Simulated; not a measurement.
# Be2C (Fm-3m): converging a phonon calculation, part 2 of 3

Wanted: convergence of the phonons of Be2C (Fm-3m) against cost.

DFT PBE, scalar-relativistic, plane waves, PAW; PAW set soft_1.

So far, highest frequency on the path or at a solved wavevector (cm⁻¹): step 3 (phonons on a q mesh) 961; step 4 (q mesh 2×2×2) 956; step 5 (q mesh 3×3×3) 957. The relaxed cell has a = 4.328 Å (conventional setting).

The database entry behind the starting cell differs from later determinations by our own check (0.1 to 0.3 % short, probably kX units), so it need not match the best structure at ambient conditions.

### Step 6. Another k mesh, k-mesh 4×4×4, q mesh 2×2×2

The k mesh is changed to 4×4×4 on a small fixed q mesh, to find the coarsest that serves.

Input file input.yaml:

```yaml
crystal:
  lattice:
    - [0.0, 2.1638806604, 2.1638806604]
    - [2.1638806604, 0.0, 2.1638806604]
    - [2.1638806604, 2.1638806604, 0.0]
  atoms:
    - { symbol: Be, position: [0.25, 0.25, 0.25] }
    - { symbol: Be, position: [0.75, 0.75, 0.75] }
    - { symbol: C, position: [0.0, 0.0, 0.0] }
kpoints:
  mp_grid: { grid: [4, 4, 4] }
hamiltonian:
  xc: pbe
  pseudopotentials: { kind: paw, paw: { folder: soft_1 } }
scf:
  occupations: { method: fixed }
output:
  eigenvalues: true
phonons:
  method: dfpt
  dielectric: true
  rigid_motions: translations
  qmesh: [2, 2, 2]
  temperatures: { t_max: 1000, t_step: 50 }
  qpath:
    path:
      - [[0.0, 0.0, 0.0], [0.5, 0.0, 0.5], [0.625, 0.25, 0.625]]
      - [[0.375, 0.375, 0.75], [0.0, 0.0, 0.0], [0.5, 0.5, 0.5], [0.5, 0.25, 0.75], [0.5, 0.0, 0.5]]
    npoints: 10
```

On the command line:

```sh
dft run input.yaml --threads 4 --pin off --max-ram 10240MiB --backend cpu --events-out ev --progress --plain --runs-dir out
```

Numbers of over 12 decimals in the logs are rounded to 6 here.

What it wrote:

```text
[...]
Crystal: 3 atoms, lattice volume = 20.264 Å³
Basis set: ecut = 420 eV, 411 PW (Γ), exchange–correlation on 48×48×48 points (8 copies of the dense FFT grid, shifted against one another)
Bands: 8, of which v1, the nominal top of the filled ones, is band 4 counted from 1 (3 counted from 0)
Symmetry: 48 space group operations
k-points: 18 of 64 (irreducible under 4 space group operations, time reversal used)
[...]
SCF iter   1: F=—  HF=-437.840134 eV  |F-HF|=—  |Δ(HF+E_count)|=         —  Δρ=9.31e-2  dr2=2.35e0  ethr=3.10e-3  ⟨swp⟩=4.7  Hψ=950  notcnv=0  defer=14
[...]
SCF iter   8: F=-437.089318 eV  HF=-437.089318 eV  |F-HF|=3.41e-13  |Δ(HF+E_count)|=  1.42e-10  Δρ=4.62e-8  dr2=1.57e-13  ethr=1.25e-12  ⟨swp⟩=6.1  Hψ=660  notcnv=0
SCF 1 converged in 8 iterations: F = -437.089318 eV  dr2 = 1.57e-13
[...]
DFPT response loops at Γ: preconditioner auto → none (the input reference at scf.mixing.eps_inf says where Resta's filter doesn't serve); β = 0.50; Broyden in place of MSR1
── the response to a field inside a basis, on 4×4×4 k-points: an SCF that follows is theirs, and a resumed run solves both again ──
Bands: 5, of which v1, the nominal top of the filled ones, is band 4 counted from 1 (3 counted from 0)
k-points: 10 of 64 (irreducible under 12 space group operations)
[...]
Eigensolver: Dense (10 Hₖ)
SCF iter   1: F=—  HF=-437.177789 eV  |F-HF|=—  |Δ(HF+E_count)|=         —  Δρ=2.38e-3  dr2=1.45e-3  ethr=1.00e-1
[...]
SCF iter   4: F=-437.177353 eV  HF=-437.177353 eV  |F-HF|=9.19e-9  |Δ(HF+E_count)|=   8.82e-7  Δρ=1.04e-5  dr2=1.16e-8  ethr=8.28e-8
SCF 1 converged in 4 iterations: F = -437.177353 eV  dr2 = 1.16e-8
[...]
WARN: field response: ε∞ stands inside a basis, on 4×4×4 points; the force constants stand on the 4×4×4 k-mesh, whose period is 8.87 times the interband length at k = (0.0000, 0.0000, 0.0000), direct gap 4.110 eV, under 14: take them and everything formed from them as unconverged, and compare with a denser kpoints.mp_grid
[...]
SCF converged after 8 iterations
Free energy (F): -437.089318 eV
[...]
Internal energy: -437.089318 eV  (E = F + TS)
E sigma→0 (E₀):  -437.089318 eV
Fermi energy:    9.631994 eV
[...]
--- Band table (eV; the first three rows and the last of 18) ---
[...]
--- Phonons (Γ-DFPT): 2 representative perturbations + reference, on 18 of 64 k-points (Σ response iterations 7) ---
  k mesh reduced under 4 symmetry operations, with k and −k counted as one. Each operation leaves every solved perturbation unchanged. A smaller set is not considered because the run solves the response to a homogeneous field
  ASR residual: 1.033e-5 → 0.000e0 eV/Å²; symmetrization residual: 2.177e-7 eV/Å²
  ASR residual per site (eV/Å²): 2.16e-6 2.16e-6 1.03e-5
  Γ frequencies (cm⁻¹): 0.00 0.00 0.00 607.19 607.19 607.19 701.54 701.54 701.54
  ε∞ (high-frequency dielectric tensor):
        6.975546     0.000000     0.000000
        0.000000     6.975546     0.000000
        0.000000     0.000000     6.975546
  ε⁰ (static dielectric tensor: ions relaxed, cell fixed):
       15.606753     0.000000    -0.000000
        0.000000    15.606753    -0.000000
       -0.000000    -0.000000    15.606753
  ε⁰ − ε∞ (ionic part):
        8.631207     0.000000    -0.000000
        0.000000     8.631207    -0.000000
       -0.000000    -0.000000     8.631207
  softest optical mode at Γ: 607.19 cm⁻¹; the repairs (sum rule, projections) moved no ω² at Γ by more than (0.54 cm⁻¹)²
  Born effective charges Z* (e; rows j = field, columns β = displacement):
    site 0:
         1.53670   -0.00000   -0.00000
         0.00000    1.53670   -0.00000
         0.00000    0.00000    1.53670
    site 1:
         1.53670   -0.00000   -0.00000
         0.00000    1.53670    0.00000
         0.00000   -0.00000    1.53670
    site 2:
        -3.07340    0.00000    0.00000
        -0.00000   -3.07340   -0.00000
        -0.00000   -0.00000   -3.07340
  Z* charge neutrality: 6.124e-3 e pre-enforcement
  solved inside a basis spanned on kpoints, on 4×4×4 k-points, its susceptibility summed on 10×10×10: ε∞ is read to err by 3.9e-2, Z* by 1.8e-2 e (field_mesh: kpoints solves on kpoints); Z* is corrected for what the basis lacks
  optical modes at Γ without the LO–TO term, one row a degenerate level:
      ω (cm⁻¹)  modes    IR ((D/Å)²/amu)
        607.19      3            90.7017
        701.54      3             0.0000
  optical modes at Γ + LO–TO along q̂ = [1.0000, 0.0000, 0.0000]:
      ω (cm⁻¹)  modes    IR ((D/Å)²/amu)
        607.19      2            60.4678
        701.54      3             0.0000
        908.22      1            30.2339
  optical modes at Γ + LO–TO along q̂ = [0.0000, 1.0000, 0.0000]:
      ω (cm⁻¹)  modes    IR ((D/Å)²/amu)
        607.19      2            60.4678
        701.54      3             0.0000
        908.22      1            30.2339
  optical modes at Γ + LO–TO along q̂ = [0.0000, 0.0000, 1.0000]:
      ω (cm⁻¹)  modes    IR ((D/Å)²/amu)
        607.19      2            60.4678
        701.54      3             0.0000
        908.22      1            30.2339
--- Phonons (arbitrary-q DFPT): 3 irreducible q on the 2×2×2 mesh ---
[...]
interpolated dispersion: 63 rows × 9 modes
[...]
```

Run time: 3.2 s. Hardware: 4 threads of Arm Neoverse V2, shared host; peak memory 0.42 GiB.

The run finished; it serves as a test, and its numbers are not taken as the result.

### Step 7. Another k mesh, k-mesh 6×6×6, q mesh 2×2×2

The k mesh is changed to 6×6×6 on a small fixed q mesh, to find the coarsest that serves.

Edit input.yaml of step 6 so:

```diff
@@ -10,3 +10,3 @@
 kpoints:
-  mp_grid: { grid: [4, 4, 4] }
+  mp_grid: { grid: [6, 6, 6] }
 hamiltonian:
```

What it wrote:

```text
[...]
Crystal: 3 atoms, lattice volume = 20.264 Å³
Basis set: ecut = 420 eV, 411 PW (Γ), exchange–correlation on 48×48×48 points (8 copies of the dense FFT grid, shifted against one another)
Bands: 8, of which v1, the nominal top of the filled ones, is band 4 counted from 1 (3 counted from 0)
Symmetry: 48 space group operations
k-points: 46 of 216 (irreducible under 4 space group operations, time reversal used)
[...]
SCF iter   1: F=—  HF=-437.893950 eV  |F-HF|=—  |Δ(HF+E_count)|=         —  Δρ=9.15e-2  dr2=2.27e0  ethr=3.10e-3  ⟨swp⟩=4.8  Hψ=2424  notcnv=0  defer=25
[...]
SCF iter   8: F=-437.170851 eV  HF=-437.170851 eV  |F-HF|=2.27e-13  |Δ(HF+E_count)|=  3.08e-11  Δρ=7.61e-8  dr2=1.00e-12  ethr=1.25e-12  ⟨swp⟩=5.7  Hψ=1615  notcnv=0
SCF 1 converged in 8 iterations: F = -437.170851 eV  dr2 = 1.00e-12
[...]
Bands: 5, of which v1, the nominal top of the filled ones, is band 4 counted from 1 (3 counted from 0)
k-points: 28 of 216 (irreducible under 12 space group operations)
[...]
Eigensolver: Dense (28 Hₖ)
SCF iter   1: F=—  HF=-437.177160 eV  |F-HF|=—  |Δ(HF+E_count)|=         —  Δρ=2.71e-4  dr2=1.30e-5  ethr=1.00e-1
[...]
SCF iter   4: F=-437.177158 eV  HF=-437.177158 eV  |F-HF|=6.39e-9  |Δ(HF+E_count)|=   1.72e-7  Δρ=9.54e-6  dr2=4.04e-9  ethr=1.65e-9
SCF 1 converged in 4 iterations: F = -437.177158 eV  dr2 = 4.04e-9
[...]
SCF converged after 8 iterations
Free energy (F): -437.170851 eV
[...]
Internal energy: -437.170851 eV  (E = F + TS)
E sigma→0 (E₀):  -437.170851 eV
Fermi energy:    9.600562 eV
[...]
--- Band table (eV; the first three rows and the last of 46) ---
[...]
ASR residual: 5.934e-5 → 0.000e0 eV/Å²; symmetrization residual: 1.507e-7 eV/Å²
  ASR residual per site (eV/Å²): 3.62e-6 3.62e-6 5.93e-5
  Γ frequencies (cm⁻¹): 0.00 0.00 0.00 631.70 631.70 631.70 696.56 696.56 696.56
  ε∞ (high-frequency dielectric tensor):
        6.973665    -0.000000     0.000000
       -0.000000     6.973665    -0.000000
        0.000000    -0.000000     6.973665
  ε⁰ (static dielectric tensor: ions relaxed, cell fixed):
       14.977455    -0.000000    -0.000000
       -0.000000    14.977455     0.000000
       -0.000000     0.000000    14.977455
  ε⁰ − ε∞ (ionic part):
        8.003790    -0.000000    -0.000000
       -0.000000     8.003790     0.000000
       -0.000000     0.000000     8.003790
[...]
Born effective charges Z* (e; rows j = field, columns β = displacement):
    site 0:
         1.53953   -0.00000   -0.00000
         0.00000    1.53953   -0.00000
        -0.00000    0.00000    1.53953
    site 1:
         1.53953   -0.00000    0.00000
         0.00000    1.53953    0.00000
        -0.00000   -0.00000    1.53953
    site 2:
        -3.07905    0.00000    0.00000
        -0.00000   -3.07905    0.00000
         0.00000    0.00000   -3.07905
  Z* charge neutrality: 1.045e-3 e pre-enforcement
[...]
optical modes at Γ without the LO–TO term, one row a degenerate level:
      ω (cm⁻¹)  modes    IR ((D/Å)²/amu)
        631.70      3            91.0357
        696.56      3             0.0000
  optical modes at Γ + LO–TO along q̂ = [1.0000, 0.0000, 0.0000]:
      ω (cm⁻¹)  modes    IR ((D/Å)²/amu)
        631.70      2            60.6905
        696.56      3             0.0000
        925.76      1            30.3452
  optical modes at Γ + LO–TO along q̂ = [0.0000, 1.0000, 0.0000]:
      ω (cm⁻¹)  modes    IR ((D/Å)²/amu)
        631.70      2            60.6905
        696.56      3             0.0000
        925.76      1            30.3452
  optical modes at Γ + LO–TO along q̂ = [0.0000, 0.0000, 1.0000]:
      ω (cm⁻¹)  modes    IR ((D/Å)²/amu)
        631.70      2            60.6905
        696.56      3             0.0000
        925.76      1            30.3452
--- Phonons (arbitrary-q DFPT): 3 irreducible q on the 2×2×2 mesh ---
[...]
interpolated dispersion: 63 rows × 9 modes
[...]
```

It took 4.2 s on 4 threads; peak memory 0.47 GiB; 14 s of CPU time.

The run finished; it serves as a test, and its numbers are not taken as the result.

### Step 8. Another k mesh, k-mesh 8×8×8, q mesh 2×2×2

The k mesh is changed to 8×8×8 on a small fixed q mesh, to find the coarsest that serves.

Edit input.yaml of step 7 so:

```diff
@@ -10,3 +10,3 @@
 kpoints:
-  mp_grid: { grid: [6, 6, 6] }
+  mp_grid: { grid: [8, 8, 8] }
 hamiltonian:
```

What it wrote:

```text
[...]
Crystal: 3 atoms, lattice volume = 20.264 Å³
Basis set: ecut = 420 eV, 411 PW (Γ), exchange–correlation on 48×48×48 points (8 copies of the dense FFT grid, shifted against one another)
Bands: 8, of which v1, the nominal top of the filled ones, is band 4 counted from 1 (3 counted from 0)
Symmetry: 48 space group operations
k-points: 95 of 512 (irreducible under 4 space group operations, time reversal used)
[...]
ω (cm⁻¹)  modes    IR ((D/Å)²/amu)
[...]
927.70      1            30.3617
  optical modes at Γ + LO–TO along q̂ = [0.0000, 0.0000, 1.0000]:
      ω (cm⁻¹)  modes    IR ((D/Å)²/amu)
        634.35      2            60.7234
        695.96      3             0.0000
        927.70      1            30.3617
--- Phonons (arbitrary-q DFPT): 3 irreducible q on the 2×2×2 mesh ---
[...]
interpolated dispersion: 63 rows × 9 modes
[...]
[key lines of the parts left out:]
SCF converged after 8 iterations
Free energy (F): -437.176265 eV
Fermi energy:    9.597497 eV
```

It took 6.5 s on 4 threads; peak memory 0.5 GiB; 23 s of CPU time.

The highest optical mode at the zone centre (no LO-TO term) is 696.0 cm⁻¹, +0.1 cm⁻¹ against the base run.

The log warns of the k mesh: “the force constants stand on the 8×8×8 k-mesh, whose period is 12.59 times the interband length at k = (0.0000, 0.0000, 0.0000), direct gap 4.143 eV, under 14: take them and everything formed from them as unconverged”.

### Step 9. Another k mesh, q mesh 2×2×2

The k mesh is changed to 12×12×12 on a small fixed q mesh, to find the coarsest that serves.

Edit input.yaml of step 8 so:

```diff
@@ -10,3 +10,3 @@
 kpoints:
-  mp_grid: { grid: [8, 8, 8] }
+  mp_grid: { grid: [12, 12, 12] }
 hamiltonian:
```

What it wrote:

```text
[...]
Crystal: 3 atoms, lattice volume = 20.264 Å³
Basis set: ecut = 420 eV, 411 PW (Γ), exchange–correlation on 48×48×48 points (8 copies of the dense FFT grid, shifted against one another)
Bands: 8, of which v1, the nominal top of the filled ones, is band 4 counted from 1 (3 counted from 0)
Symmetry: 48 space group operations
[...]
ω (cm⁻¹)  modes    IR ((D/Å)²/amu)
[...]
928.05      1            30.3647
  optical modes at Γ + LO–TO along q̂ = [0.0000, 0.0000, 1.0000]:
      ω (cm⁻¹)  modes    IR ((D/Å)²/amu)
        634.81      2            60.7293
        695.89      3             0.0000
        928.05      1            30.3647
--- Phonons (arbitrary-q DFPT): 3 irreducible q on the 2×2×2 mesh ---
[...]
interpolated dispersion: 63 rows × 9 modes
[...]
[key lines of the parts left out:]
SCF converged after 8 iterations
Free energy (F): -437.176790 eV
Fermi energy:    9.597105 eV
```

Wall time 16 s (4 threads); peak memory 0.67 GiB.

Frequencies (cm⁻¹) solved at each irreducible wavevector; negative means imaginary. Frequencies by wavevector, by row:

```tsv
q in reciprocal lattice units	star	mode 1	mode 2	mode 3	mode 4	mode 5	mode 6	mode 7	mode 8	mode 9
0 0 0	1	0	0	0	634.8	634.8	634.8	695.9	695.9	695.9
0 0 -0.5	4	419.3	419.3	601.1	601.1	622	662.4	662.4	790.2	797.2
0 -0.5 -0.5	3	398.9	398.9	416.4	605	605	723	723	772	956.3
```

The highest optical mode at the zone centre (no LO-TO term) is 695.9 cm⁻¹, +0.0 cm⁻¹ against the base run.

### Step 10. Another k mesh, k-mesh 18×18×18, q mesh 2×2×2

The k mesh is changed to 18×18×18 on a small fixed q mesh, to find the coarsest that serves.

Edit input.yaml of step 9 so:

```diff
@@ -10,3 +10,3 @@
 kpoints:
-  mp_grid: { grid: [12, 12, 12] }
+  mp_grid: { grid: [18, 18, 18] }
 hamiltonian:
```

What it wrote:

```text
[...]
Crystal: 3 atoms, lattice volume = 20.264 Å³
Basis set: ecut = 420 eV, 411 PW (Γ), exchange–correlation on 48×48×48 points (8 copies of the dense FFT grid, shifted against one another)
Bands: 8, of which v1, the nominal top of the filled ones, is band 4 counted from 1 (3 counted from 0)
Symmetry: 48 space group operations
[...]
ω (cm⁻¹)  modes    IR ((D/Å)²/amu)
[...]
928.15      1            30.3764
  optical modes at Γ + LO–TO along q̂ = [0.0000, 0.0000, 1.0000]:
      ω (cm⁻¹)  modes    IR ((D/Å)²/amu)
        634.82      2            60.7528
        695.88      3             0.0000
        928.15      1            30.3764
--- Phonons (arbitrary-q DFPT): 3 irreducible q on the 2×2×2 mesh ---
[...]
interpolated dispersion: 63 rows × 9 modes
[...]
[key lines of the parts left out:]
SCF converged after 8 iterations
Free energy (F): -437.176772 eV
Fermi energy:    9.597091 eV
```

Elapsed: 33 s, on 4 threads; peak memory 1 GiB.

Frequencies (cm⁻¹) solved at each irreducible wavevector; negative means imaginary. Frequencies by wavevector, by row:

```tsv
q in reciprocal lattice units	star	mode 1	mode 2	mode 3	mode 4	mode 5	mode 6	mode 7	mode 8	mode 9
0 0 0	1	0	0	0	634.8	634.8	634.8	695.9	695.9	695.9
0 0 -0.5	4	419.3	419.3	601.1	601.1	622	662.4	662.4	790.2	797.2
0 -0.5 -0.5	3	398.9	398.9	416.4	605	605	723	723	772	956.3
```

The highest optical mode at the zone centre (no LO-TO term) is 695.9 cm⁻¹, -0.0 cm⁻¹ against the base run.

### Step 11. Side by side

Times are for 4 threads of Arm Neoverse V2, shared host. Results by setting:

```tsv
no.	k-mesh	lowest mode on the q mesh (acoustic modes at Γ apart) (cm⁻¹)	highest frequency on the path or at a solved wavevector (cm⁻¹)	time	memory (GiB)
1	8×8×8	399	956.5	6.5 s	0.50
2	12×12×12	398.9	956.3	16 s	0.67
3	18×18×18	398.9	956.3	33 s	1.0
```

The runs together. The phonon density of states by wavenumber; read off at these points; values in 1/cm⁻¹/cell:

```tsv
wavenumber (cm⁻¹)	8×8×8	12×12×12	18×18×18
5	0	0	0
35	1.0e-5	1.0e-5	1.0e-5
55	6.0e-5	6.0e-5	6.0e-5
85	1.3e-4	1.3e-4	1.3e-4
105	2.2e-4	2.2e-4	2.2e-4
135	3.7e-4	3.7e-4	3.7e-4
155	5.1e-4	5.1e-4	5.1e-4
185	7.6e-4	7.6e-4	7.6e-4
215	0.00109	0.00109	0.00109
235	0.00136	0.00136	0.00136
265	0.00191	0.00191	0.00191
285	0.00238	0.00238	0.00238
315	0.00334	0.00334	0.00334
335	0.00433	0.00433	0.00433
365	0.00692	0.00692	0.00692
395	0.0215	0.0215	0.0215
415	0.0135	0.0135	0.0135
445	0.0163	0.0164	0.0164
455	0.0175	0.0175	0.0175
465	0.0135	0.0135	0.0135
495	0.00768	0.00767	0.00767
515	0.0116	0.0116	0.0116
545	0.0103	0.0103	0.0103
565	0.00899	0.00896	0.00896
595	0.0351	0.035	0.0350
625	0.0195	0.0194	0.0194
645	0.0180	0.0181	0.0181
675	0.0308	0.0306	0.0306
695	0.0309	0.031	0.0310
705	0.0367	0.0366	0.0366
725	0.0312	0.0313	0.0313
745	0.0146	0.0146	0.0146
775	0.0082	0.00824	0.00824
805	0.00321	0.00321	0.00321
825	0.00379	0.00379	0.00379
855	0.0098	0.0098	0.0098
875	0.00846	0.00845	0.00845
905	0.00861	0.00858	0.00858
925	0.00841	0.00848	0.0085
955	7.3e-4	7.2e-4	7.2e-4
```

The runs together, line C_V. Table of C_V, 8×8×8 = 12×12×12 = 18×18×18 by temperature:

```tsv
temperature (K)	C_V, 8×8×8 = 12×12×12 = 18×18×18 (J/mol-atom/K)
0	0
50	0.071
100	1.02
150	3.60
200	6.97
250	10.2
300	12.9
350	15.1
400	16.8
450	18.2
500	19.2
550	20.1
600	20.8
650	21.3
700	21.8
750	22.1
800	22.4
850	22.7
900	22.9
950	23.1
1000	23.3
```

(Continued in part 3 of 3.)

[Logs are printed without paths, hosts, clocks, repeated set-up lines and the standing remarks that a program may print on its own settings, such as how far it seeks lower states.]

[Hosts, paths, dates, database ids (printed as entryN), source tags and the programs' standing remarks are cut or masked in the printed files.]
